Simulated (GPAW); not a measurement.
Computed results, one entry a study.

```
! title: Optical response of K2S
! method: DFT, PBE, plane-wave PAW (GPAW data sets), scalar-relativistic, RPA, optical limit
! program: GPAW 26.7.0
! settings: response mesh 7×7×7, line width 0.15 eV, local field cutoff 50 eV, cutoff 500 eV, RPA kernel
! cost: 1 run, 16 s in all on 1 thread of Arm Neoverse V1, shared host (the runs of this entry)
! notes: Excitons and phonon-assisted transitions are missing; PBE gaps are as a rule too small, which pulls the onset down and ε∞ up. Distinct maxima of Im ε, read by a parabola through the highest points, lie at 4.29 eV (2.4), 5.60 eV (2.8), 8.64 eV (2.6) and 8.96 eV (2.6).
! electronic dielectric constant ε∞, mean over x, y and z (by symmetry where fewer were run) (RPA): 2.83
! main peak of Im epsilon, first axis: 5.60 eV
! centre of weight of the strongest loss peak in the window, first axis: 10.2 eV
CELL_PARAMETERS angstrom
0.00000 3.69550 3.69550
3.69550 0.00000 3.69550
3.69550 3.69550 0.00000
ATOMIC_POSITIONS crystal
K 0.75000 0.75000 0.75000
K 0.25000 0.25000 0.25000
S 0.00000 0.00000 0.00000
```

[Machine, clock and banner lines and Python warnings are left out of the logs.]

[Logs are printed without paths, hosts, clocks, repeated set-up lines and the standing remarks that a program may print on its own settings, such as how far it seeks lower states.]

[Hosts, paths, dates, database ids (printed as entryN), source tags and the programs' standing remarks are cut or masked in the printed files.]
